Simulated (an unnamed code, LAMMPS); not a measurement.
# Which site? Li in place of Mg in glassy 44SiO2-56MgO (mol %) (83 atoms)

Aim: make Li in place of Mg at several sites of glassy 44SiO2-56MgO (mol %) (83 atoms), relax each, and compare their energies.

Main program and level: unnamed code; Kohn-Sham DFT, PBEsol, PAW (set soft_2), plane waves.

**1. The structure**

The cell holds 83 atoms: 15 Si, 19 Mg and 49 O. Cell: a = 10.007 Å, b = 10.007 Å, c = 10.007 Å, α = 90.0°, β = 90.0°, γ = 90.0°. 83 atoms (15 Si, 19 Mg, 49 O) placed at random at 2.56 g/cm³, melted at 4000 K for 10 ps at fixed volume with the Morse and Coulomb pair potential with partial charges (Pedone, Malavasi, Menziani, Cormack and Segre, J. Phys. Chem. B 110, 11780 (2006)). Quenched from 4000 K to 300 K at 30 K/ps and fixed volume, held 10 ps at zero pressure.

Limits known from the start: The quench rate of 30 K/ps far exceeds what a furnace or splat quench reaches, so expect more defects and frozen-in strain than in a real sample. The starting topology of bonds comes from the classical model, and needn't be the one that DFT or experiment would give. The Brillouin zone is sampled at Γ only, in a cell whose shortest periodic width is 10 Å.

**2. Single point at the start**

The forces at the start show how far the geometry lies from a minimum of this functional.

File input.yaml:

```yaml
crystal:
  lattice:
    - [10.00689, 0.0, 0.0]
    - [0.0, 10.00689, 0.0]
    - [0.0, 0.0, 10.00689]
  atoms:
    - { symbol: Si, position: [0.85841, 0.84181, 0.23096] }
    - { symbol: Si, position: [0.62051, 0.61112, 0.83889] }
    - { symbol: Si, position: [0.32356, 0.33228, 0.02718] }
    - { symbol: Si, position: [0.96035, 0.93886, 0.94175] }
    - { symbol: Si, position: [0.71667, 0.13994, 0.92161] }
    - { symbol: Si, position: [0.50792, 0.78834, 0.50161] }
    - { symbol: Si, position: [0.95442, 0.77135, 0.51095] }
    - { symbol: Si, position: [0.16786, 0.05633, 0.3795] }
    - { symbol: Si, position: [0.42773, 0.22933, 0.45618] }
    - { symbol: Si, position: [0.05352, 0.3608, 0.66863] }
    - { symbol: Si, position: [0.66976, 0.61064, 0.133] }
    - { symbol: Si, position: [0.07789, 0.28119, 0.17492] }
    - { symbol: Si, position: [0.17622, 0.62144, 0.99391] }
    - { symbol: Si, position: [0.71742, 0.57254, 0.54256] }
    - { symbol: Si, position: [0.80771, 0.29554, 0.4881] }
    - { symbol: Mg, position: [0.22698, 0.4788, 0.41592] }
    - { symbol: Mg, position: [0.95984, 0.07516, 0.63675] }
    - { symbol: Mg, position: [0.2213, 0.11701, 0.83464] }
    - { symbol: Mg, position: [0.32686, 0.56545, 0.69319] }
    - { symbol: Mg, position: [0.2453, 0.80608, 0.69655] }
    - { symbol: Mg, position: [0.48283, 0.03448, 0.69728] }
    - { symbol: Mg, position: [0.15024, 0.74185, 0.27497] }
    - { symbol: Mg, position: [0.85676, 0.12759, 0.19194] }
    - { symbol: Mg, position: [0.48282, 0.90768, 0.9176] }
    - { symbol: Mg, position: [0.00625, 0.64116, 0.7898] }
    - { symbol: Mg, position: [0.45249, 0.50936, 0.27263] }
    - { symbol: Mg, position: [0.63243, 0.29287, 0.218] }
    - { symbol: Mg, position: [0.55878, 0.0225, 0.23025] }
    - { symbol: Mg, position: [0.7018, 0.99916, 0.49326] }
    - { symbol: Mg, position: [0.3884, 0.78061, 0.21543] }
    - { symbol: Mg, position: [0.73788, 0.86112, 0.74172] }
    - { symbol: Mg, position: [0.89285, 0.42063, 0.95435] }
    - { symbol: Mg, position: [0.22781, 0.95837, 0.07806] }
    - { symbol: Mg, position: [0.53086, 0.30545, 0.77664] }
    - { symbol: O, position: [0.50165, 0.87089, 0.36395] }
    - { symbol: O, position: [0.51347, 0.65375, 0.13852] }
    - { symbol: O, position: [0.21582, 0.22893, 0.08879] }
    - { symbol: O, position: [0.80481, 0.26046, 0.33887] }
    - { symbol: O, position: [0.01728, 0.58439, 0.00432] }
    - { symbol: O, position: [0.30704, 0.63844, 0.33066] }
    - { symbol: O, position: [0.39182, 0.73299, 0.5928] }
    - { symbol: O, position: [0.70058, 0.56251, 0.97269] }
    - { symbol: O, position: [0.50399, 0.50941, 0.79283] }
    - { symbol: O, position: [0.46402, 0.20957, 0.61068] }
    - { symbol: O, position: [0.25674, 0.48029, 0.01756] }
    - { symbol: O, position: [0.92414, 0.80941, 0.85593] }
    - { symbol: O, position: [0.77668, 0.95396, 0.3065] }
    - { symbol: O, position: [0.07821, 0.73286, 0.5899] }
    - { symbol: O, position: [0.20777, 0.7432, 0.09119] }
    - { symbol: O, position: [0.42529, 0.95194, 0.09581] }
    - { symbol: O, position: [0.1208, 0.40557, 0.26002] }
    - { symbol: O, position: [0.5459, 0.15791, 0.37215] }
    - { symbol: O, position: [0.9719, 0.45177, 0.77028] }
    - { symbol: O, position: [0.60356, 0.65894, 0.47204] }
    - { symbol: O, position: [0.60111, 0.05302, 0.85106] }
    - { symbol: O, position: [0.8603, 0.87843, 0.58398] }
    - { symbol: O, position: [0.96745, 0.79131, 0.33833] }
    - { symbol: O, position: [0.09994, 0.98723, 0.92466] }
    - { symbol: O, position: [0.70938, 0.62296, 0.70787] }
    - { symbol: O, position: [0.70978, 0.41963, 0.53441] }
    - { symbol: O, position: [0.68491, 0.13865, 0.08114] }
    - { symbol: O, position: [0.92908, 0.91991, 0.09996] }
    - { symbol: O, position: [0.33997, 0.95214, 0.78139] }
    - { symbol: O, position: [0.58686, 0.7596, 0.86671] }
    - { symbol: O, position: [0.85405, 0.6426, 0.49595] }
    - { symbol: O, position: [0.1904, 0.42899, 0.62127] }
    - { symbol: O, position: [0.09239, 0.00572, 0.5059] }
    - { symbol: O, position: [0.44507, 0.34085, 0.12501] }
    - { symbol: O, position: [0.7201, 0.28671, 0.86713] }
    - { symbol: O, position: [0.07721, 0.21078, 0.73206] }
    - { symbol: O, position: [0.36563, 0.26466, 0.89233] }
    - { symbol: O, position: [0.84572, 0.04534, 0.9006] }
    - { symbol: O, position: [0.05781, 0.14089, 0.27653] }
    - { symbol: O, position: [0.95948, 0.34226, 0.54099] }
    - { symbol: O, position: [0.58766, 0.89566, 0.60129] }
    - { symbol: O, position: [0.78974, 0.15637, 0.57647] }
    - { symbol: O, position: [0.19776, 0.66706, 0.83897] }
    - { symbol: O, position: [0.67202, 0.49041, 0.22509] }
    - { symbol: O, position: [0.40947, 0.37904, 0.41197] }
    - { symbol: O, position: [0.95218, 0.29147, 0.08442] }
    - { symbol: O, position: [0.20919, 0.94332, 0.27774] }
    - { symbol: O, position: [0.76205, 0.7334, 0.1774] }
    - { symbol: O, position: [0.28675, 0.14852, 0.41824] }
kpoints:
  mp_grid: { grid: [1, 1, 1] }
hamiltonian:
  xc: pbesol
scf:
  occupations: { method: fixed }
output:
  forces: true
```

Command:

```
dft run input.yaml --threads 4 --pin off --max-ram 8192MiB --backend cpu --events-out ev --progress --plain --runs-dir out
```

Numbers of over 12 decimals in the logs are rounded to 6 here.

The log of the run:

```text
Engine: dft, aarch64-unknown-linux-gnu
Pseudopotentials: kind: paw
Pseudopotential: Si, paw, valence charge 4, recommended cutoff 420 eV (normal), Si.paw
Pseudopotential: Mg, paw, valence charge 10, recommended cutoff 420 eV (normal), Mg.paw
Pseudopotential: O, paw, valence charge 6, recommended cutoff 420 eV (normal), O.paw
[... 3 lines on functional and potentials left out ...]
Crystal: 83 atoms, lattice volume = 1002.068 Å³
Basis set: ecut = 420 eV, 19549 PW (Γ), exchange–correlation on 144×144×144 points (8 copies of the dense FFT grid, shifted against one another)
Bands: 355, of which v1, the nominal top of the filled ones, is band 272 counted from 1 (271 counted from 0)
Symmetry: 1 space group operations
Space group: P1 (ITA 1), of the structure as read, at distance tolerance 1.0e-4 Å
k-points: 1
[... 10 lines on functional and potentials left out ...]
Initial density: superposition of atomic densities (neutral atoms: chi_scale 0, normalization atom), corrected by the library's trained network
Initial wavefunctions: pseudopotential atomic-orbital guess
Functional: x = pbesol(κ = 0.804, μ = 0.123457), c = pbesol(β = 0.046)
SCF iter   1: F=—  HF=-73228.100881 eV  |F-HF|=—  |Δ(HF+E_count)|=         —  Δρ=1.22e-2  dr2=1.19e0  ethr=1.77e-3  ⟨swp⟩=6.0  Hψ=1073  notcnv=0  defer=79
preconditioner: auto → Resta (q_TF=auto, 2.464 Å⁻¹)  ε∞=3.3  [insulator: Δε(μ)=2.994 eV  Ē_g=15.470 eV  n_scr=250 (ndim 8)  ℏωp=23.2 eV  f_vac=0.086  ε∞_Penn≈3.3]
SCF iter   2: F=—  HF=-73227.770264 eV  |F-HF|=—  |Δ(HF+E_count)|=   3.31e-1  Δρ=2.08e-3  dr2=2.84e-2  ethr=2.20e-4  ⟨swp⟩=2.0  Hψ=540  notcnv=0  defer=81
SCF iter   3: F=—  HF=-73227.766779 eV  |F-HF|=—  |Δ(HF+E_count)|=   3.48e-3  Δρ=8.85e-4  dr2=9.66e-3  ethr=5.23e-6  ⟨swp⟩=2.0  Hψ=475  notcnv=0  defer=81
SCF iter   4: F=—  HF=-73227.767448 eV  |F-HF|=—  |Δ(HF+E_count)|=   6.69e-4  Δρ=7.03e-4  dr2=4.43e-3  ethr=1.78e-6  ⟨swp⟩=2.0  Hψ=433  notcnv=0  defer=81
SCF iter   5: F=—  HF=-73227.766836 eV  |F-HF|=—  |Δ(HF+E_count)|=   6.12e-4  Δρ=1.41e-4  dr2=2.77e-4  ethr=8.14e-7  ⟨swp⟩=2.0  Hψ=433  notcnv=0  defer=81
SCF iter   6: F=—  HF=-73227.766847 eV  |F-HF|=—  |Δ(HF+E_count)|=   1.14e-5  Δρ=5.65e-5  dr2=3.30e-5  ethr=5.09e-8  ⟨swp⟩=2.0  Hψ=472  notcnv=0  defer=79
SCF iter   7: F=—  HF=-73227.768065 eV  |F-HF|=—  |Δ(HF+E_count)|=   1.22e-3  Δρ=2.49e-5  dr2=5.44e-6  ethr=6.07e-9  ⟨swp⟩=2.0  Hψ=622  notcnv=0  defer=78
SCF iter   8: F=—  HF=-73227.768067 eV  |F-HF|=—  |Δ(HF+E_count)|=   1.80e-6  Δρ=6.54e-6  dr2=5.04e-7  ethr=1.00e-9  ⟨swp⟩=2.0  Hψ=473  notcnv=0  defer=78
SCF iter   9: F=—  HF=-73227.768068 eV  |F-HF|=—  |Δ(HF+E_count)|=   6.51e-7  Δρ=4.89e-6  dr2=2.06e-7  ethr=1.84e-11  ⟨swp⟩=4.0  Hψ=1107  notcnv=0
SCF iter  10: F=-73227.768068 eV  HF=-73227.768068 eV  |F-HF|=1.58e-8  |Δ(HF+E_count)|=   2.47e-8  Δρ=1.13e-6  dr2=1.59e-8  ethr=1.84e-11  ⟨swp⟩=4.0  Hψ=1032  notcnv=0
SCF 1 converged in 10 iterations: F = -73227.768068 eV  dr2 = 1.59e-8
  greatest PAW one-centre occupation: 1.000 electrons in one spin orbital (limit 2), on the Mg atom at site 20 (counted from 0), in its partial waves of l = 1
SCF converged after 10 iterations
Free energy (F): -73227.768068 eV
Harris-Foulkes:  -73227.768068 eV  (|F-HF|=1.58e-8)
Internal energy: -73227.768068 eV  (E = F + TS)
E sigma→0 (E₀):  -73227.768068 eV
Fermi energy:    4.977805 eV
--- Per-component energies (eV) ---
  E_band       = -7496.718947
  E_kinetic    = 10853.467374
  E_local      = -53909.186855  (includes V_loc(G=0)·N_el)
  E_nonlocal   = 4564.980168
  E_hartree    = 19693.153477
  E_xc         = -4989.606963
  E_vxc        = -6061.748901  (∫ρ·V_xc dr)
  E_paw        = -20327.596530  (= ΣΔE_a)
  E_vpaw       = -2330.667270  (= ΣTr[D̂ρ^β])
  E_aug_tail   = 0.124159  (compensation charges beyond the density's cutoff)
  E_ewald      = -29116.423798
  E_core_change = 3.320900  (= ΣΔE_core)
  E_smearing   = -0.000000  (= −TS)
  E_closure    = 0.000000  (closes the sum)
  Σ components = -73227.768068   (vs F -73227.768068, Δ=0.00e0)
--- Forces (eV/Å), atoms counted from 1 ---
  atom   1  Si     0.12874470     1.28703707    -0.96348816
  atom   2  Si    -1.26800885    -1.95254043     0.66256082
  atom   3  Si     0.54379931     1.33942624     1.22029595
  atom   4  Si    -4.76521785    -2.97506923     0.28292681
  atom   5  Si    -0.68975404     0.05456176     1.03141914
  atom   6  Si     0.95194558    -0.02822995    -0.79259323
  atom   7  Si    -3.37914366     0.41251585    -2.18083946
  atom   8  Si    -2.24390189     1.00535516    -1.52096697
  atom   9  Si    -1.22007986    -1.28812268    -0.95583676
  atom  10  Si    -0.02796952    -1.11782408     0.68249037
  atom  11  Si    -2.33204599     1.56577990    -2.71018429
  atom  12  Si     3.42925300    -0.62117823     2.60086534
  atom  13  Si    -1.82298780    -3.03729817     0.34597256
  atom  14  Si     0.96549625     3.85108517     2.26195468
[...]
atom  82  O     -0.01744711    -0.90831357    -0.74409923
  atom  83  O      2.50806349     1.83719067     0.95648031
  max |Σ_I F_I| component: 2.42e-5 eV/Å
```

Run time: 8.7 s. Hardware: 4 threads of Arm Neoverse V2, shared host; peak memory 1.3 GiB.

Reading the cycles: dr2 is the Hartree energy of the density residual (eV), the measure of convergence; HF is the Harris–Foulkes estimate of the energy, which meets the free energy F at convergence.

The r.m.s. force at the start is 1.4 eV/Å.

**3. Relaxation**

The atoms are relaxed in the fixed cell, aiming at the force tolerance of the input.

File input.yaml:

```yaml
crystal:
  lattice:
    - [10.00689, 0.0, 0.0]
    - [0.0, 10.00689, 0.0]
    - [0.0, 0.0, 10.00689]
  atoms:
    [... the 83 atom lines of step 2 ...]
kpoints:
  mp_grid: { grid: [1, 1, 1] }
hamiltonian:
  xc: pbesol
scf:
  occupations: { method: fixed }
output:
  forces: true
relax:
  f_tol: 0.05
  max_steps: 120
```

The log of the run:

```text
[...]
Crystal: 83 atoms, lattice volume = 1002.068 Å³
Basis set: ecut = 420 eV, 19549 PW (Γ), exchange–correlation on 144×144×144 points (8 copies of the dense FFT grid, shifted against one another)
Bands: 355, of which v1, the nominal top of the filled ones, is band 272 counted from 1 (271 counted from 0)
Symmetry: 1 space group operations
[...]
k-points: 1
[...]
SCF iter   1: F=—  HF=-73228.100881 eV  |F-HF|=—  |Δ(HF+E_count)|=         —  Δρ=1.22e-2  dr2=1.19e0  ethr=1.77e-3  ⟨swp⟩=6.0  Hψ=1073  notcnv=0  defer=79
[...]
SCF iter   5: F=—  HF=-73227.768001 eV  |F-HF|=—  |Δ(HF+E_count)|=   6.27e-4  Δρ=1.41e-4  dr2=2.77e-4  ethr=8.13e-7  ⟨swp⟩=2.0  Hψ=433  notcnv=0  defer=81
SCF iter   6: F=-73227.768055 eV  HF=-73227.768055 eV  |F-HF|=5.87e-7  |Δ(HF+E_count)|=   5.40e-5  Δρ=5.63e-5  dr2=3.28e-5  ethr=1.15e-8  ⟨swp⟩=3.0  Hψ=1113  notcnv=0
SCF 1 converged in 6 iterations: F = -73227.768055 eV  dr2 = 3.28e-5
[...]
relax step   1: F+E_penalty+E_count = -73227.76805536 eV  Δ(F+E_penalty+E_count) = +0.000e0 eV  max|allowed force component| = 5.791e0 eV/Å  Δτ_max = 0.0000 Å  (6 SCF iters, dr2 threshold 6.25e-5 eV, accepted)
[...]
relax step   2: F+E_penalty+E_count = -73232.24601432 eV  Δ(F+E_penalty+E_count) = -4.478e0 eV  max|allowed force component| = 2.810e0 eV/Å  Δτ_max = 0.1607 Å  (6 SCF iters, dr2 threshold 1.00e-4 eV, accepted)
[...]
relax step   3: F+E_penalty+E_count = -73234.51445976 eV  Δ(F+E_penalty+E_count) = -2.268e0 eV  max|allowed force component| = 5.314e-1 eV/Å  Δτ_max = 0.2000 Å  (6 SCF iters, dr2 threshold 1.00e-4 eV, accepted)
relax step   4: F+E_penalty+E_count = -73234.74579913 eV  Δ(F+E_penalty+E_count) = -2.313e-1 eV  max|allowed force component| = 2.319e-1 eV/Å  Δτ_max = 0.2000 Å  (7 SCF iters, dr2 threshold 1.76e-5 eV, accepted)
relax step   5: F+E_penalty+E_count = -73234.74729322 eV  Δ(F+E_penalty+E_count) = -1.494e-3 eV  max|allowed force component| = 2.434e-1 eV/Å  Δτ_max = 0.2000 Å  (8 SCF iters, dr2 threshold 3.36e-6 eV, accepted)
relax step   6: F+E_penalty+E_count = -73234.77022238 eV  Δ(F+E_penalty+E_count) = -2.293e-2 eV  max|allowed force component| = 7.623e-2 eV/Å  Δτ_max = 0.0850 Å  (6 SCF iters, dr2 threshold 1.13e-5 eV, accepted)
[...]
relax step   7: F+E_penalty+E_count = -73234.77701688 eV  Δ(F+E_penalty+E_count) = -6.795e-3 eV  max|allowed force component| = 2.018e-2 eV/Å  Δτ_max = 0.0227 Å  (7 SCF iters, accepted)
SCF converged after 7 iterations
Free energy (F): -73234.777017 eV
[...]
Internal energy: -73234.777017 eV  (E = F + TS)
E sigma→0 (E₀):  -73234.777017 eV
Fermi energy:    4.895791 eV
[...]
Σ components = -73234.777017   (vs F -73234.777017, Δ=0.00e0)
--- Forces (eV/Å), atoms counted from 1 ---
  atom   1  Si    -0.00115738    -0.00182730     0.00008432
  atom   2  Si     0.01073033    -0.00927591     0.00999022
  atom   3  Si     0.00051622     0.00941487     0.00453235
  atom   4  Si    -0.00286537    -0.00384684     0.00184378
[...]
atom  83  O      0.00293043     0.00219685     0.00203727
  max |Σ_I F_I| component: 1.43e-4 eV/Å
--- Relaxed structure (7 steps of the walk, 7 accepted, 0 SCFs on fresh bases) ---
  F+E_penalty+E_count = -73234.77701688 eV   max|allowed force component| = 2.018e-2 eV/Å
  atoms:
    - { symbol: Si, position: [0.845522, 0.844837, 0.235267] }
    - { symbol: Si, position: [0.626566, 0.611985, 0.841939] }
    - { symbol: Si, position: [0.341098, 0.334804, 0.014616] }
    - { symbol: Si, position: [0.947617, 0.943098, 0.947543] }
[...]
- { symbol: O, position: [0.295732, 0.132568, 0.423197] }
```

The job ended after 40 s (4 threads; peak memory 1.3 GiB).

The relaxation converged after 7 steps, 7.01 eV below its start, with a largest force component of 0.020 eV/Å.

**4. Single point at the relaxed geometry**

The electronic structure is read at the final geometry, in a run of its own.

File input.yaml:

```yaml
crystal:
  lattice:
    - [10.00689, 0.0, 0.0]
    - [0.0, 10.00689, 0.0]
    - [0.0, 0.0, 10.00689]
  atoms:
    - { symbol: Si, position: [0.84552, 0.84484, 0.23527] }
    - { symbol: Si, position: [0.62657, 0.61199, 0.84194] }
    - { symbol: Si, position: [0.3411, 0.3348, 0.01462] }
    - { symbol: Si, position: [0.94762, 0.9431, 0.94754] }
    - { symbol: Si, position: [0.70816, 0.13882, 0.93253] }
    - { symbol: Si, position: [0.50029, 0.7895, 0.51746] }
    [... 71 atom lines left out ...]
    - { symbol: O, position: [0.65976, 0.47919, 0.23432] }
    - { symbol: O, position: [0.41119, 0.3723, 0.40389] }
    - { symbol: O, position: [0.95451, 0.27626, 0.08572] }
    - { symbol: O, position: [0.21138, 0.91143, 0.28522] }
    - { symbol: O, position: [0.77067, 0.71747, 0.17662] }
    - { symbol: O, position: [0.29573, 0.13257, 0.4232] }
kpoints:
  mp_grid: { grid: [1, 1, 1] }
hamiltonian:
  xc: pbesol
scf:
  occupations: { method: fixed }
output:
  forces: true
  stress: true
  populations: true
  dos:
    method: { smearing: { sigma: 0.08 } }
    de: 0.1
    projected: { site_lists: { Mg: [Mg], O: [O], Si: [Si] } }
  eigenvalues: true
  write_density: true
  write_potential: true
  volumetric_format: npy
```

The log of the run:

```text
[...]
Crystal: 83 atoms, lattice volume = 1002.068 Å³
Basis set: ecut = 420 eV, 19549 PW (Γ), exchange–correlation on 144×144×144 points (8 copies of the dense FFT grid, shifted against one another)
Bands: 355, of which v1, the nominal top of the filled ones, is band 272 counted from 1 (271 counted from 0)
Symmetry: 1 space group operations
[...]
k-points: 1
[...]
SCF iter   1: F=—  HF=-73235.126919 eV  |F-HF|=—  |Δ(HF+E_count)|=         —  Δρ=1.20e-2  dr2=1.15e0  ethr=1.77e-3  ⟨swp⟩=5.0  Hψ=1217  notcnv=0  defer=79
[...]
SCF iter  10: F=-73234.777017 eV  HF=-73234.777017 eV  |F-HF|=1.77e-8  |Δ(HF+E_count)|=   2.79e-8  Δρ=9.73e-7  dr2=1.25e-8  ethr=1.84e-11  ⟨swp⟩=9.0  Hψ=2221  notcnv=0
SCF 1 converged in 10 iterations: F = -73234.777017 eV  dr2 = 1.25e-8
[...]
SCF converged after 10 iterations
Free energy (F): -73234.777017 eV
[...]
Internal energy: -73234.777017 eV  (E = F + TS)
E sigma→0 (E₀):  -73234.777017 eV
Fermi energy:    4.895728 eV
[...]
--- Forces (eV/Å), atoms counted from 1 ---
  atom   1  Si     0.00077367    -0.00398049    -0.00145709
  atom   2  Si     0.00936587    -0.01131830     0.00890999
  atom   3  Si    -0.00061906     0.01211807     0.00280268
  atom   4  Si    -0.00481596    -0.00511303     0.00273915
  atom   5  Si     0.00004233     0.00498390     0.00447270
  atom   6  Si    -0.00553406    -0.00033680    -0.00163887
  atom   7  Si    -0.00379890    -0.01017710    -0.01051000
  atom   8  Si     0.00019392    -0.00468533     0.00768097
  atom   9  Si    -0.00301591    -0.00288215    -0.00844438
  atom  10  Si     0.00494068     0.01236778    -0.00385885
  atom  11  Si     0.01119803     0.00206090    -0.00694144
  atom  12  Si     0.00094582     0.00929376    -0.00221666
  atom  13  Si    -0.01576867    -0.00441542    -0.01433774
  atom  14  Si     0.00642127     0.00280518    -0.00750538
[...]
atom  82  O     -0.00007260     0.00128650     0.00325957
  atom  83  O      0.00228489     0.00136364     0.00158496
  max |Σ_I F_I| component: 2.63e-5 eV/Å
--- Stress (GPa, compression-positive) ---
       -1.698244      -0.560386      -1.368719
       -0.560386      -1.858597      -0.334802
       -1.368718      -0.334802      -2.752121
  P = ⅓ Tr σ = -2.1030 GPa (-21.030 kbar)
--- Band table (eV) ---
[...]
--- Löwdin populations: 83 sites ---
  site symbol       q [e]
     0     Si      2.3375
     1     Si      2.3745
     2     Si      2.4002
[...]
82      O      6.7979
  spilling = 0.010432 (of n_electrons = 544.000000)
```

It took 15 s on 4 threads; peak memory 1.4 GiB; 55 s of CPU time.

Read from the output:

```
free energy                                      : -73234.7770 eV
free energy per atom                             : -882.3467 eV/atom
SCF cycles                                       : 10
pressure                                         : -2.103 GPa
r.m.s. force component                           : 0.00453 eV/Å
longest force                                    : 0.02177 eV/Å
Fermi energy                                     : 4.896 eV
gap (highest filled to lowest empty level) : 3.256 eV
spilling of the projection                       : 0.01043
```

(Part 1 of 3 ends here.)

[Logs are printed without paths, hosts, clocks, repeated set-up lines and the standing remarks that a program may print on its own settings, such as how far it seeks lower states.]

[Hosts, paths, dates, database ids (printed as entryN), source tags and the programs' standing remarks are cut or masked in the printed files.]
